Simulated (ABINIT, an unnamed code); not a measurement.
# How the form of the self-energy moves the gap of LiCl (Fm-3m), part 2 of 2

Wanted: the gap of LiCl (Fm-3m) under several approximations, with cost.

ABINIT 10.8.3.22 (patched build); LDA and many-body steps on it, plane waves. Known limits of the many-body steps: not at the basis limit; coarse k mesh.

So far. Step 6 (G0W0, von der Linden-Horsch plasmon pole): Against G0W0 in ABINIT (4×4×4 mesh, 68 bands, screening to 141.5 eV, Godby-Needs plasmon pole), the gap moves by +0.175 eV. Step 7 (One-shot COHSEX): Against G0W0 in ABINIT (4×4×4 mesh, 68 bands, screening to 141.5 eV, Godby-Needs plasmon pole), the gap moves by +1.582 eV.

The database entry behind the starting cell differs from later determinations by our own check (0.1 to 0.3 % short, probably kX units), so it need not match the best structure at ambient conditions.

## 8. One-shot Hartree-Fock

This step: one-shot Hartree-Fock on LDA, plane waves, norm-conserving pseudopotentials.

run.abi reads:

```
acell 3*1.0 Angstrom
rprim 
  0.000000000000 2.564770000000 2.564770000000
  2.564770000000 0.000000000000 2.564770000000
  2.564770000000 2.564770000000 -0.000000000000
ntypat 2
znucl 3 17
natom 2
typat 1 2
xred 
  0.000000000000 0.000000000000 0.000000000000
  0.500000000000 0.500000000000 0.500000000000
pp_dirpath "pseudos"
pseudos "Li.upf, Cl.upf"
ecut 33
ngkpt 4 4 4
nshiftk 1
shiftk 0 0 0
kptopt 1
chksymbreak 0
istwfk *1
occopt 1
irdwfk 1
optdriver 4
nband 9
gwcalctyp 5
ecutsigx 33
symsigma 1
nkptgw 1
kptgw 
  0.0000000000 0.0000000000 0.0000000000
bdgw 
  3 9
ixc_sigma 40
fftgw 31
indata_prefix "in"
outdata_prefix "out"
tmpdata_prefix "tmp"
```

The run is started by

```
$ abinit run.abi > log
```

Numbers of over 12 decimals in the logs are rounded to 6 here.

Log:

```text
.Version 10.8.3.22 of ABINIT. v10.8.2 released Aug 2026.

 Symmetries : space group Fm -3 m (#225); Bravais cF (face-center cubic)
[... echo of the input left out ...]
== DATASET  1 ==================================================================
-   mpi_nproc: 1, omp_nthreads: -1 (-1 if OMP is not activated)

--- !DatasetInfo
iteration_state: {dtset: 1, }
dimensions: {natom: 2, nkpt: 8, mband: 9, nsppol: 1, nspinor: 1, nspden: 1, mpw: 2085, }
cutoff_energies: {ecut:  33.0, pawecutdg:  -1.0, }
[...]
7  11.664  -9.876  -4.327   0.000   1.000   0.000  -4.327   5.549  17.213
        8  11.664  -9.876  -4.327   0.000   1.000   0.000  -4.327   5.549  17.213
        9  11.664  -9.876  -4.327   0.000   1.000   0.000  -4.327   5.549  17.213

== END DATASET(S) ==============================================================
================================================================================

 -outvars: echo values of variables after computation  --------
           etotal      0.0000000000E+00
            nband           9
             nkpt           8
          spgroup         225
 [... the other variables as echoed above ...]

 Calculation completed.
```

Numbers from this step:

| Quantity | Value |
| --- | --- |
| quasiparticle gap on the points computed | 15.26 eV |
| starting gap on the mesh | 5.989 eV |
| k of the valence top | 0, 0, 0 |
| k of the conduction bottom | 0, 0, 0 |
| least direct quasiparticle gap on the computed points | 15.26 eV |

Against G0W0 in ABINIT (4×4×4 mesh, 68 bands, screening to 141.5 eV, Godby-Needs plasmon pole), the gap moves by +6.381 eV.

## 9. Screening, 4×4×4 mesh, 68 bands, screening to 141.5 eV

This step: RPA screening on LDA, plane waves, norm-conserving pseudopotentials.

Changes to run.abi since step 8:

```diff
@@ -23,14 +23,14 @@
 irdwfk 1
-optdriver 4
-nband 9
-gwcalctyp 5
-ecutsigx 33
-symsigma 1
-nkptgw 1
-kptgw 
-  0.0000000000 0.0000000000 0.0000000000
-bdgw 
-  3 9
-ixc_sigma 40
-fftgw 31
+optdriver 3
+nband 68
+ecuteps 5.2
+inclvkb 2
+awtr 1
+symchi 1
+gwcalctyp 2
+nfreqre 16
+freqremax 40 eV
+nfreqim 8
+spmeth 1
+nomegasf 120
 indata_prefix "in"
```

The run is started by

```
$ abinit run.abi > log
```

Log:

```text
.Version 10.8.3.22 of ABINIT. v10.8.2 released Aug 2026.

 Symmetries : space group Fm -3 m (#225); Bravais cF (face-center cubic)
[... echo of the input left out ...]
== DATASET  1 ==================================================================
-   mpi_nproc: 1, omp_nthreads: -1 (-1 if OMP is not activated)

--- !DatasetInfo
iteration_state: {dtset: 1, }
dimensions: {natom: 2, nkpt: 8, mband: 68, nsppol: 1, nspinor: 1, nspden: 1, mpw: 2085, }
cutoff_energies: {ecut:  33.0, pawecutdg:  -1.0, }
electrons: {nelect:   1.00000000E+01, charge:   0.00000000E+00, occopt:   1.00000000E+00, tsmear:   1.00000000E-02, }

 SCREENING: Calculation of the susceptibility and dielectric matrices

 Based on a program developped by R.W. Godby, V. Olevano, G. Onida, and L. Reining.
 Incorporated in ABINIT by V. Olevano, G.-M. Rignanese, and M. Torrent.
.Using double precision arithmetic ; gwpc =  8

[... cell and pseudopotentials left out ...]
--------------------------------------------------------------------------------

 ==== K-mesh for the wavefunctions ====
 Number of points in the irreducible wedge :     8
[... list of points left out ...]
 Together with 48 symmetry operations and time-reversal symmetry
 yields    64 points in the full Brillouin Zone.

 ==== Q-mesh for the screening function ====
 Number of points in the irreducible wedge :     8
[... list of points left out ...]
 Together with 48 symmetry operations and time-reversal symmetry
 yields    64 points in the full Brillouin Zone.

 setmesh: FFT mesh size selected  =    25x   25x   25
          total number of points  =        15625

 vcoul_init : cutoff-mode = AUXILIARY_FUNCTION
 q-points for optical limit:   1
     1)      0.000010    0.000020    0.000030

- screening: taking advantage of time-reversal symmetry
- Maximum band index for partially occupied states nbvw = 5
- Remaining bands to be divided among processors   nbcw = 63
- Number of bands treated by each node ~63

 Number of electrons calculated from density =   10.0000; Expected =   10.0000
 average of density, n =  0.043917
 r_s =    1.7583
 omega_plasma =   20.2148 [eV]

 calculating chi0 at frequencies [eV] :
  1    0.000000E+00    0.000000E+00
  2    2.666667E+00    0.000000E+00
  3    5.333333E+00    0.000000E+00
[...]
23    0.000000E+00    5.148360E+01
 24    0.000000E+00    7.248947E+01

--------------------------------------------------------------------------------
  q-point number  1        q = ( 0.000000, 0.000000, 0.000000) [r.l.u.]
--------------------------------------------------------------------------------
[... chi0 elements left out ...]
  [... further frequencies ...]

 No. of calculated frequencies >  15, stop printing
 For q-point:  0.000010 0.000020 0.000030
  dielectric constant =   3.0036
  dielectric constant without local fields =   3.5212

  Average fulfillment of the sum rule on Im[epsilon] for q-point    1 :     72.29  [%]
[... wings left out ...]
  q-point number  2        q = ( 0.250000, 0.000000, 0.000000) [r.l.u.]
--------------------------------------------------------------------------------
[... chi0 elements left out ...]
  [... further frequencies ...]

 No. of calculated frequencies >  15, stop printing
  Average fulfillment of the sum rule on Im[epsilon] for q-point    2 :     81.12  [%]

 [... 6 further q-points ...]
```

Numbers from this step:

| Item | Value |
| --- | --- |
| ε∞ with local fields, on this mesh, along the program's q direction | 3.004 |
| the same without local fields | 3.521 |
| plasma frequency | 20.21 eV |
| plane waves in the screening matrix | 137 |

## 10. G0W0, contour deformation

This step: G0W0 on LDA, plane waves, norm-conserving pseudopotentials.

Changes to run.abi since step 9:

```diff
@@ -23,14 +23,14 @@
 irdwfk 1
-optdriver 3
+optdriver 4
 nband 68
+gwcalctyp 2
+ecutsigx 33
+symsigma 1
+nkptgw 1
+kptgw 
+  0.0000000000 0.0000000000 0.0000000000
+bdgw 
+  3 9
 ecuteps 5.2
-inclvkb 2
-awtr 1
-symchi 1
-gwcalctyp 2
-nfreqre 16
-freqremax 40 eV
-nfreqim 8
-spmeth 1
-nomegasf 120
+irdscr 1
 indata_prefix "in"
```

The run is started by

```
$ abinit run.abi > log
```

Log:

```text
.Version 10.8.3.22 of ABINIT. v10.8.2 released Aug 2026.

 Symmetries : space group Fm -3 m (#225); Bravais cF (face-center cubic)
[... echo of the input left out ...]
== DATASET  1 ==================================================================
-   mpi_nproc: 1, omp_nthreads: -1 (-1 if OMP is not activated)

--- !DatasetInfo
iteration_state: {dtset: 1, }
dimensions: {natom: 2, nkpt: 8, mband: 68, nsppol: 1, nspinor: 1, nspden: 1, mpw: 2085, }
cutoff_energies: {ecut:  33.0, pawecutdg:  -1.0, }
[...]
4   0.082 -14.528 -18.906   2.191   0.793  -0.262 -16.261  -1.733  -1.651
[...]
9  11.664  -9.876  -4.327  -3.732   0.827  -0.209  -8.373   1.503  13.167
        9   0.000   0.000   0.000  -0.005   0.000   0.000  -0.004  -0.004  -0.004

== END DATASET(S) ==============================================================
================================================================================

 -outvars: echo values of variables after computation  --------
           etotal      0.0000000000E+00
            nband          68
             nkpt           8
          spgroup         225
 [... the other variables as echoed above ...]

 Calculation completed.
```

This step gave:

- G0W0 gap on the points computed: 8.874 eV
- starting gap on the mesh: 5.989 eV
- k of the valence top: 0, 0, 0
- k of the conduction bottom: 0, 0, 0
- least direct G0W0 gap on the computed points: 8.874 eV

Against G0W0 in ABINIT (4×4×4 mesh, 68 bands, screening to 141.5 eV, Godby-Needs plasmon pole), the gap moves by −0.009 eV.

## 11. Side by side

```csv
run,mesh,bands,screening cutoff (eV),DFT gap (eV),gap on the mesh (eV),direct (eV),ε∞ used
"G0W0, Godby-Needs plasmon pole",4×4×4,68,141.5,5.989,8.883,8.883,3.00
"G0W0, Hybertsen-Louie plasmon pole",4×4×4,68,141.5,5.989,9.077,9.077,3.00
"G0W0, von der Linden-Horsch plasmon pole",4×4×4,68,141.5,5.989,9.058,9.058,3.00
one-shot COHSEX,4×4×4,68,141.5,5.989,10.465,10.465,3.00
one-shot Hartree-Fock,4×4×4,-,-,5.989,15.264,15.264,-
"G0W0, contour deformation",4×4×4,68,141.5,5.989,8.874,8.874,3.00
```

## 12. Outcome

- G0W0, Godby-Needs plasmon pole: 8.883 eV
- G0W0, Hybertsen-Louie plasmon pole: 9.077 eV
- G0W0, von der Linden-Horsch plasmon pole: 9.058 eV
- one-shot COHSEX: 10.465 eV
- one-shot Hartree-Fock: 15.264 eV
- G0W0, contour deformation: 8.874 eV
- known limits: not at the basis limit; coarse k mesh

**Reading.** G0W0, Hybertsen-Louie plasmon pole: +0.194 eV against G0W0, Godby-Needs plasmon pole. G0W0, von der Linden-Horsch plasmon pole: +0.175 eV against G0W0, Godby-Needs plasmon pole. One-shot COHSEX: +1.582 eV against G0W0, Godby-Needs plasmon pole. One-shot Hartree-Fock: +6.381 eV against G0W0, Godby-Needs plasmon pole. G0W0, contour deformation: −0.009 eV against G0W0, Godby-Needs plasmon pole. Bare exchange alone opens the gap to 15.26 eV; against G0W0, correlation takes back 6.38 eV. Static COHSEX lies above G0W0: it lacks the factor Z and overstates the Coulomb hole of the filled states. Bands and cutoff are finite, so the gap is not at the basis limit. The miss can reach some tenths of an eV and take either sign; the mesh is an error of its own. In the G0W0 runs levels were corrected at 1 k point alone, so a gap called «on the mesh» is the least over those, and an edge elsewhere would be missed. The 4×4×4 mesh is coarse for this cell, which bears on the long-range parts of exchange and screening.

[Paths, hosts, dates, memory and timing lines, banners, echoed tables and standing remarks are left out of the program output.]

[Logs are printed without paths, hosts, clocks, repeated set-up lines and the standing remarks that a program may print on its own settings, such as how far it seeks lower states.]

[Runs of the session that timed out or met a known fault of the program may be left out.]

[Hosts, paths, dates, database ids (printed as entryN), source tags and the programs' standing remarks are cut or masked in the printed files.]

[G0W0 gaps are taken among the corrected bands and points alone; a level outside them can change the order at an edge.]

[Where the unnamed code stands beside ABINIT at settings called matched, ABINIT's density can come from a denser mesh and the files from another edition; pairs whose starting gaps differed by over 0.03 eV were left out, so agreement reads better than it is.]
